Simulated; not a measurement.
# Optical response of a layer of MoS2, part 2 of 2

Aim: how much light one layer of MoS2 absorbs, and at which energies.

DFT, PBE, plane-wave PAW, default files, scalar-relativistic, independent-particle optical response without local fields.

So far: Starting point; Relaxation.

## 3. Ground state and bands

The self-consistent density comes first; it also tells whether there is a gap, which decides the occupations and the need for a Drude term.

This step: DFT, PBE, plane-wave PAW, default files, scalar-relativistic, ground state.

The cell differs from the one that the last finished run ended in (c 29.962 → 18.130 Å).

File input.yaml:

```yaml
crystal:
  lattice:
    - [3.1847409904, 0.0, 0.0]
    - [1.5923704952, 2.7580666022, 0.0]
    - [0.0, 0.0, 18.13]
  atoms:
    - { symbol: Mo, position: [0.6666666667, 0.6666666667, 0.4999990922] }
    - { symbol: S, position: [0.0, 0.0, 0.4138043917] }
    - { symbol: S, position: [0.0, 0.0, 0.5861956083] }
kpoints:
  mp_grid: { grid: [8, 8, 1] }
  band_path:
    path:
      - [0.0, 0.0, 0.0]
      - [0.0, -0.5, 0.0]
      - [0.33333333, -0.33333333, 0.0]
      - [0.0, 0.0, 0.0]
    npoints: 20
scf:
  occupations: { method: fermi_dirac, width: 0.05 }
  n_extra_bands: 7
hamiltonian:
  xc: pbe
  pseudopotentials: { kind: paw }
output:
  forces: true
  stress: true
  populations: true
  write_bands: true
  write_density: true
  write_potential: true
  elf: true
  volumetric_format: npy
```

The run is started by

```console
> dft run input.yaml --threads 4 --pin off --max-ram 8192MiB --backend cpu --events-out ev --progress --plain --runs-dir out
```

Numbers of over 12 decimals in the logs are rounded to 6 here.

Log:

```text
Warning: the atoms were moved onto the symmetric positions of the space group found under crystal.symmetry.tolerance 1.0e-5 (fractional; no operation is sought that the atoms, as they stand in a round, miss by more than twice it, and no atom is moved by as much as it), and the run uses the moved positions. Before a round's move an operation carried an atom to 2.19e-5 Å from where it should land, the largest such dist [...]
[...]
Crystal: 3 atoms, lattice volume = 159.249 Å³
Basis set: ecut = 420 eV, 3121 PW (Γ), exchange–correlation on 48×48×250 points (8 copies of the dense FFT grid, shifted against one another)
Bands: 20, of which v1, the nominal top of the filled ones, is band 13 counted from 1 (12 counted from 0)
Symmetry: 12 space group operations
[...]
k-points: 10 of 64 (time reversal used)
[...]
SCF iter   1: F=—  HF=-6762.807311 eV  |F-HF|=—  |Δ(HF+E_count)|=         —  Δρ=3.16e-3  dr2=4.70e-3  ethr=1.77e-3  ⟨swp⟩=9.5  Hψ=1392  notcnv=0
[...]
SCF iter   9: F=-6762.815803 eV  HF=-6762.815803 eV  |F-HF|=8.91e-11  |Δ(HF+E_count)|=   1.18e-8  Δρ=8.38e-8  dr2=1.03e-11  ethr=2.63e-11  ⟨swp⟩=9.7  Hψ=1345  notcnv=0
SCF 1 converged in 9 iterations: F = -6762.815803 eV  dr2 = 1.03e-11
[...]
NSCF: frozen V_eff on 61 k-points
SCF converged after 9 iterations
an eigenvalue changed by more than its tolerance at an iteration that met the thresholds in force, so the SCF went on 1 time: the last check found none over its tolerance
Free energy (F): -6762.815803 eV
[...]
Internal energy: -6762.815803 eV  (E = F + TS)
E sigma→0 (E₀):  -6762.815803 eV
Fermi energy:    0.386683 eV
[...]
--- Forces (eV/Å), atoms counted from 1 ---
  atom   1  Mo     0.00000000     0.00000000     0.00000000
  atom   2  S     -0.00000000     0.00000000     0.00084437
  atom   3  S     -0.00000000     0.00000000    -0.00084437
  max |Σ_I F_I| component: 1.62e-16 eV/Å
--- Stress (GPa, compression-positive) ---
       -0.003036       0.000000      -0.000000
       -0.000000      -0.003036      -0.000000
       -0.000000      -0.000000      -0.002641
  P = ⅓ Tr σ = -0.0029 GPa (-0.029 kbar)
--- Band table (eV; the first three rows and the last of 10) ---
  k-point 0: bands = [... 9 lower, -2.2625, -2.0018, -2.0018, -0.4974, 2.2561, 2.2561, 2.5038, 2.5038, ... 3 higher]
  k-point 1: bands = [... 9 lower, -2.8709, -2.3396, -1.5671, -0.6356, 1.9941, 2.0534, 2.2642, 2.6252, ... 3 higher]
  k-point 2: bands = [... 9 lower, -2.9762, -2.2845, -1.8138, -1.2128, 1.6720, 1.8530, 2.3934, 3.2689, ... 3 higher]
  k-point 9: bands = [... 9 lower, -3.7094, -3.4746, -2.5124, -0.6454, 1.3373, 2.6601, 2.8576, 4.2150, ... 3 higher]
--- Löwdin populations: 3 sites ---
  site symbol       q [e]
     0     Mo     13.6627
     1      S      6.0673
     2      S      6.0673
  spilling = 0.007792 (of n_electrons = 26.000000)
```

Elapsed: 1.9 s, on 4 threads of Intel Xeon Platinum 8488C (Sapphire Rapids), shared host; peak memory 0.59 GiB; 7 s of CPU time.

Read-outs, printed or worked out from the files:

```
free energy                  : -6762.8158 eV
Fermi energy                 : 0.3867 eV
gap by band count            : 1.835 eV
electrons                    : 26
symmetry operations          : 12
gap on the path              : 1.656 eV
least direct gap on the path : 1.675 eV
```

There is a gap, 1.66 eV on the path, so no carriers' term is needed.

The electronic bands at the labelled points (eV, zero at the Fermi level; v1 is the highest filled band, c1 the lowest empty one):

```csv
point,v4,v3,v2,v1,c1,c2,c3,c4
Γ,-2.65,-2.39,-2.39,-0.88,1.87,1.87,2.12,2.12
halfway,-3.36,-2.67,-2.20,-1.60,1.28,1.47,2.01,2.88
M,-4.04,-2.75,-1.86,-1.51,1.35,1.86,2.97,3.41
halfway,-4.00,-3.23,-2.76,-1.21,1.24,2.14,2.61,3.49
K,-4.43,-3.75,-3.02,-0.90,0.77,2.18,2.64,3.96
halfway,-4.05,-2.85,-1.92,-1.67,1.05,1.58,1.78,3.27
Γ,-2.65,-2.39,-2.39,-0.88,1.87,1.87,2.12,2.12
```

ELF in the ca plane at fractional y = 1.000, with atoms of S within 0.2 Å of it. It is the smooth field of the valence electrons, not physical close to the nuclei.

Ten even steps from '0' (0.00) to '9' (0.94), each cell a mean:
```
00000000000014799725732573499862000000000000
00000000000002589988621488898731000000000000
00000000000000135676322246664200000000000000
00000000000000000121123112110000000000000000
00000000000000012343123124421000000000000000
00000000000001368887521368887420000000000000
00000000000013799867732586799852000000000000
00000000000015899604732561299963100000000000
```
Atoms in or near the plane, at fractional coordinates: S at (0.41, 0.00), S at (0.59, 0.00).

Valence density in the ca plane at fractional y = 1.000, with atoms of S within 0.2 Å of it. It is the smooth field of the valence electrons, not physical close to the nuclei.

Ten even steps from '0' (0.0 e/Å³) to '9' (1.1 e/Å³), each cell a mean:
```
00000000000000016969632487793000000000000000
00000000000000013787432368852000000000000000
00000000000000001233344333310000000000000000
00000000000000000011257421100000000000000000
00000000000000000122345322110000000000000000
00000000000000002465433346531000000000000000
00000000000000015999522489972000000000000000
00000000000000027827732484594100000000000000
```
Atoms in or near the plane, at fractional coordinates: S at (0.41, 0.00), S at (0.59, 0.00).

## 4. Spectrum

The spectrum is a sum over vertical transitions between filled and empty bands at the fixed density, so many empty bands are needed.

This step: DFT, PBE, plane-wave PAW, default files, scalar-relativistic, independent-particle optical response without local fields.

input.yaml, the sections that differ from step 3:

```yaml
kpoints:
  mp_grid: { grid: [8, 8, 1] }
scf:
  occupations: { method: fixed }
output:
  optics:
    e_range: [0, 15]
    de: 0.05
    sigma: 0.2
    nscf_kmesh: { grid: [21, 21, 1] }
    bands: { spectra_wanted_up_to: 15 }
# crystal, hamiltonian: as in step 3
```

Log:

```text
[...]
Crystal: 3 atoms, lattice volume = 159.249 Å³
Basis set: ecut = 420 eV, 3121 PW (Γ)
Bands: 17, of which v1, the nominal top of the filled ones, is band 13 counted from 1 (12 counted from 0)
Symmetry: 12 space group operations
[...]
k-points: 10 of 64 (time reversal used)
[...]
SCF iter   1: F=—  HF=-6762.808028 eV  |F-HF|=—  |Δ(HF+E_count)|=         —  Δρ=3.15e-3  dr2=4.88e-3  ethr=1.77e-3  ⟨swp⟩=6.1  Hψ=906  notcnv=0  defer=15
[...]
SCF iter   9: F=-6762.815967 eV  HF=-6762.815967 eV  |F-HF|=1.27e-11  |Δ(HF+E_count)|=   2.15e-9  Δρ=7.47e-8  dr2=5.32e-12  ethr=1.00e-12  ⟨swp⟩=5.5  Hψ=979  notcnv=0
SCF 1 converged in 9 iterations: F = -6762.815967 eV  dr2 = 5.32e-12
[...]
output.optics: what the bands over the 49 summed would add to eps1, eps2 and the energy-loss function is held between a lower and an upper bound (8 Lanczos steps). eps1, eps2 and their loss function (loss_summed_bands) are given on every row as the summed bands alone make them. Along an axis, on a row where the two bounds hold the loss function to about 1 % of the greater of itself and 0.5 % of |1/eps|, its cell (loss_completed) is given, with the completed eps1 and eps2 that it is formed of (a cell that is left empty reads nan in the table and null in the record). The two bounds hold it so along every axis on all 301 rows up to 15.000 eV. [rest of the remark cut]
SCF converged after 9 iterations
Free energy (F): -6762.815967 eV
[...]
Internal energy: -6762.815967 eV  (E = F + TS)
E sigma→0 (E₀):  -6762.815967 eV
Fermi energy:    -0.497374 eV
[...]
--- Band table (eV; the first three rows and the last of 10) ---
  k-point 0: bands = [... 9 lower, -2.2625, -2.0018, -2.0018, -0.4974, 2.2561, 2.2561, 2.5038, 2.5038]
  k-point 1: bands = [... 9 lower, -2.8709, -2.3396, -1.5671, -0.6355, 1.9941, 2.0535, 2.2642, 2.6252]
  k-point 2: bands = [... 9 lower, -2.9762, -2.2844, -1.8138, -1.2128, 1.6720, 1.8530, 2.3935, 3.2690]
  k-point 9: bands = [... 9 lower, -3.7093, -3.4746, -2.5124, -0.6453, 1.3374, 2.6602, 2.8576, 4.2151]
```

The job ended after 14 s (4 threads; peak memory 1 GiB; 55 s of CPU time).

Read-outs, printed or worked out from the files:

- static polarisability along x: 7.347 Å
- onset (0.5 % absorbance, or the direct gap if higher): 1.675 eV
- strongest absorbance peak: 2.831 eV
- peak absorbance: 25.59 %
- least direct gap on the mesh: 1.675 eV
- bands summed: 49
- spectra valid up to: 20.20 eV
- program's estimate of the k-sum error in Im epsilon: 0.62 %
- electrons in the f-sum: 19.78

The absorbance of the free sheet, E ∥ x or y has structure finer than the step of the table below, so its rows give means over 0.5 eV, whole bins alone (the curve runs from 0 to 15 eV). Peaks (eV: height): 2.85: 25.5, 4.35: 17.6, 10.75: 17.6.

Absorbance of the free sheet, E ∥ x or y against photon energy; means over each step:

```csv
photon energy (eV),"absorbance of the free sheet, E ∥ x or y (%)"
1.0,4.7e-4
1.5,0.919
2.0,4.44
2.5,13.7
3.0,20.1
3.5,14.7
4.0,15.3
4.5,16.5
5.0,15.2
5.5,13.0
6.0,14.7
6.5,11.4
7.0,8.92
7.5,8.58
8.0,5.05
8.5,4.62
9.0,8.01
9.5,9.25
10.0,11.8
10.5,16.9
11.0,16.0
11.5,12.5
12.0,12.7
12.5,11.1
13.0,10.2
13.5,9.84
14.0,8.94
14.5,7.73
```

The Im polarisability per area, E ∥ x or y has structure finer than the step of the table below, so its rows give means over 0.5 eV, whole bins alone (the curve runs from 0 to 15 eV). Peaks (eV: height): 2.80: 19.8.

The Im polarisability per area, E ∥ x or y by photon energy; means over each step:

```csv
photon energy (eV),"Im polarisability per area, E ∥ x or y (Å)"
1.0,6.1e-4
1.5,0.900
2.0,3.66
2.5,10.3
3.0,13.9
3.5,7.80
4.0,7.16
4.5,7.00
5.0,5.68
5.5,4.31
6.0,4.54
6.5,3.15
7.0,2.21
7.5,1.97
8.0,1.05
8.5,0.895
9.0,1.52
9.5,1.69
10.0,2.13
10.5,3.08
11.0,2.77
11.5,1.97
12.0,1.92
12.5,1.58
13.0,1.39
13.5,1.28
14.0,1.11
14.5,0.912
```

Table of Re polarisability per area, E ∥ x or y by photon energy:

```csv
photon energy (eV),"Re polarisability per area, E ∥ x or y (Å)"
0.0,7.35
0.5,7.54
1.0,8.26
1.5,10.7
2.0,10.8
2.5,16.2
3.0,-2.51
3.5,1.66
4.0,0.733
4.5,-1.18
5.0,-1.09
5.5,-1.28
6.0,-1.52
6.5,-2.75
7.0,-1.96
7.5,-1.44
8.0,-1.32
8.5,-0.274
9.0,0.183
9.5,0.131
10.0,0.740
10.5,-0.129
11.0,-1.27
11.5,-1.41
12.0,-1.02
12.5,-1.46
13.0,-1.19
13.5,-1.31
14.0,-1.43
14.5,-1.27
15.0,-1.14
```

## 5. Static response with local fields

Perturbation theory gives the static response with local fields and the functional's kernel, and it needs no empty bands.

This step: DFT, PBE, plane-wave PAW, default files, scalar-relativistic, static field response by perturbation theory with local fields.

input.yaml, the sections that differ from step 4:

```yaml
crystal:
  lattice:
    - [3.1847409904, 0.0, 0.0]
    - [1.5923704952, 2.7580666022, 0.0]
    - [0.0, 0.0, 18.13]
  atoms:
    - { symbol: Mo, position: [0.6666666667, 0.6666666667, 0.4999990922] }
    - { symbol: S, position: [0.0, 0.0, 0.4138043917] }
    - { symbol: S, position: [0.0, 0.0, 0.5861956083] }
  periodic: [true, true, false]
dielectric: {}
# kpoints, scf, hamiltonian: as in step 4
# output: removed
```

Log:

```text
[...]
Warning: crystal.symmetry: narrowed to the stabiliser of the run's FFT grids — unitary ops 12 → 6. A dielectric: run reduces its k-points by its symmetry operations and, unless it solves one direction alone, fills in the field directions that it does not solve by them, which is exact only for operations that map its FFT grids onto themselves: under any other, a row that it fills in would bear another direction's share of the grids' error, or an atom's Born charges a like atom's. Excluded: 6 operations. The run can therefore solve more perturbations, solve them on more k-points, or both, and cost more. [rest of the remark cut]
[...]
Crystal: 3 atoms, lattice volume = 263.959 Å³
Basis set: ecut = 420 eV, 5237 PW (Γ), exchange–correlation on 48×48×432 points (8 copies of the dense FFT grid, shifted against one another)
Bands: 17, of which v1, the nominal top of the filled ones, is band 13 counted from 1 (12 counted from 0)
Symmetry: 12 space group operations
k-points: 21 of 64 (irreducible under 2 space group operations, time reversal used)
[...]
SCF iter   1: F=—  HF=-6762.806025 eV  |F-HF|=—  |Δ(HF+E_count)|=         —  Δρ=2.42e-3  dr2=4.71e-3  ethr=1.77e-3  ⟨swp⟩=7.6  Hψ=2422  notcnv=0  defer=38
[...]
SCF iter  10: F=-6762.815802 eV  HF=-6762.815802 eV  |F-HF|=1.73e-11  |Δ(HF+E_count)|=   2.34e-9  Δρ=1.34e-7  dr2=2.74e-11  ethr=1.00e-12  ⟨swp⟩=11.4  Hψ=2241  notcnv=0
SCF 1 converged in 10 iterations: F = -6762.815802 eV  dr2 = 2.74e-11
[...]
DFPT response loops at Γ: preconditioner auto → none (the input reference at scf.mixing.eps_inf says where Resta's filter doesn't serve); β = 0.50; Broyden in place of MSR1
── the response to a field inside a basis, on 10×10×1 k-points: an SCF that follows is theirs, and a resumed run solves both again ──
Bands: 14, of which v1, the nominal top of the filled ones, is band 13 counted from 1 (12 counted from 0)
k-points: 30
[...]
Eigensolver: Dense (30 Hₖ)
SCF iter   1: F=—  HF=-6762.809877 eV  |F-HF|=—  |Δ(HF+E_count)|=         —  Δρ=8.91e-5  dr2=3.73e-6  ethr=1.00e-1
[...]
SCF iter   4: F=-6762.809880 eV  HF=-6762.809880 eV  |F-HF|=2.78e-8  |Δ(HF+E_count)|=   9.94e-8  Δρ=3.24e-6  dr2=3.99e-8  ethr=2.89e-9
SCF 1 converged in 4 iterations: F = -6762.809880 eV  dr2 = 3.99e-8
[...]
SCF converged after 10 iterations
Free energy (F): -6762.815802 eV
[...]
Internal energy: -6762.815802 eV  (E = F + TS)
E sigma→0 (E₀):  -6762.815802 eV
Fermi energy:    -5.940870 eV
[...]
--- Band table (eV; the first three rows and the last of 21) ---
  k-point 0: bands = [... 9 lower, -7.7060, -7.4453, -7.4453, -5.9409, -3.1873, -3.1873, -2.9397, -2.9397]
  k-point 1: bands = [... 9 lower, -8.3144, -7.7831, -7.0106, -6.0790, -3.4494, -3.3900, -3.1793, -2.8183]
  k-point 2: bands = [... 9 lower, -8.4197, -7.7279, -7.2573, -6.6563, -3.7715, -3.5905, -3.0500, -2.1745]
  k-point 20: bands = [... 9 lower, -9.1565, -8.8396, -7.5654, -6.4619, -3.7762, -3.1356, -2.8460, -1.3670]
--- Dielectric response (ions clamped): 3 representative field directions + reference, inside a basis on a mesh of 100 k-points (Σ response iterations 15) ---
  ε∞ (high-frequency dielectric tensor):
        3.899337     0.000000     0.000000
        0.000000     3.899337     0.000000
        0.000000     0.000000     1.169407
  α∞ (the layer's polarisability for a field applied outside it; Å, Gaussian; ε∞ is over the cell's 30.051 Å):
        6.933403     0.000000     0.000000
        0.000000     6.933403     0.000000
        0.000000     0.000000     0.405116
  Born effective charges Z* (e; rows j = field, columns β = displacement):
    site 0:
        -0.99664   -0.00000    0.00000
         0.00000   -0.99664    0.00000
         0.00000    0.00000   -0.07034
    site 1:
         0.49832    0.00000   -0.00000
        -0.00000    0.49832    0.00000
        -0.00000    0.00000    0.03517
    site 2:
         0.49832    0.00000    0.00000
        -0.00000    0.49832   -0.00000
        -0.00000   -0.00000    0.03517
  Z* charge neutrality: 1.453e-3 e pre-enforcement
  solved inside a basis spanned on kpoints, on 10×10×1 k-points transformed towards the longest dipole: ε∞ is read to err by 1.3e-2, Z* by 1.5e-2 e (field_mesh: kpoints solves on kpoints); Z* is corrected for what the basis lacks
```

It took 18 s on 4 threads; peak memory 1 GiB; 63 s of CPU time.

Numbers from this step:

| Item | Value |
| --- | --- |
| static polarisability along x | 6.933 Å |

Polarisability per area with local fields (Å):

```
6.93 0.00 0.00
0.00 6.93 0.00
0.00 0.00 0.41
```

Diagonal elements. Born, by row:

```csv
atom,Z*xx (e),Z*yy (e),Z*zz (e)
Mo1,-0.997,-0.997,-0.07
S2,0.498,0.498,0.035
S3,0.498,0.498,0.035
```

The principal values of the polarisability per area with local fields are 0.41, 6.93 and 6.93 Å.

## 6. What came out

```yaml
gap_on_the_path: 1.66 eV
least_direct_gap_on_the_path: 1.67 eV
static_polarisability_along_x: 7.35 Å
onset_0p5_absorbance_or_the_direct_gap_if_higher: 1.67 eV
strongest_absorbance_peak: 2.83 eV
peak_absorbance: 25.6 %
static_polarisability_along_x_static_response_with_local_fields: 6.93 Å
```

**Reading.** At this level (PBE, independent particles) the MoS2 sheet has a static in-plane polarisability of 7.35 Å (6.93 Å with local fields) and absorbs 5.4 % of green light at normal incidence. The gap on the path, 1.66 eV, is indirect by a hair: the least direct gap lies 19 meV higher. Lines 0.2 eV wide carry a tail of absorption under the direct gap, past the threshold already at 1.50 eV. In the base run the highest peak of the absorbance is 25.6 % of normally incident light, at 2.83 eV (E ∥ x, up to 15 eV). With local fields and the functional's kernel the static response is 6.93 against 7.35 for independent particles (-6 %). In the base spectrum excitons and phonon-assisted transitions are missing, and so are local fields; PBE gaps are as a rule too small, which pulls the onset down and the polarisability up. In the base run ε includes the program's bounded estimate of what the bands above those summed add. In the base run the cell is 18.1 Å high, and the in-plane polarisability is (ε − 1) times that height over 4π; a run in another cell uses its own height.

[Logs are printed without paths, hosts, clocks, repeated set-up lines and the standing remarks that a program may print on its own settings, such as how far it seeks lower states.]

[Hosts, paths, dates, database ids (printed as entryN), source tags and the programs' standing remarks are cut or masked in the printed files.]
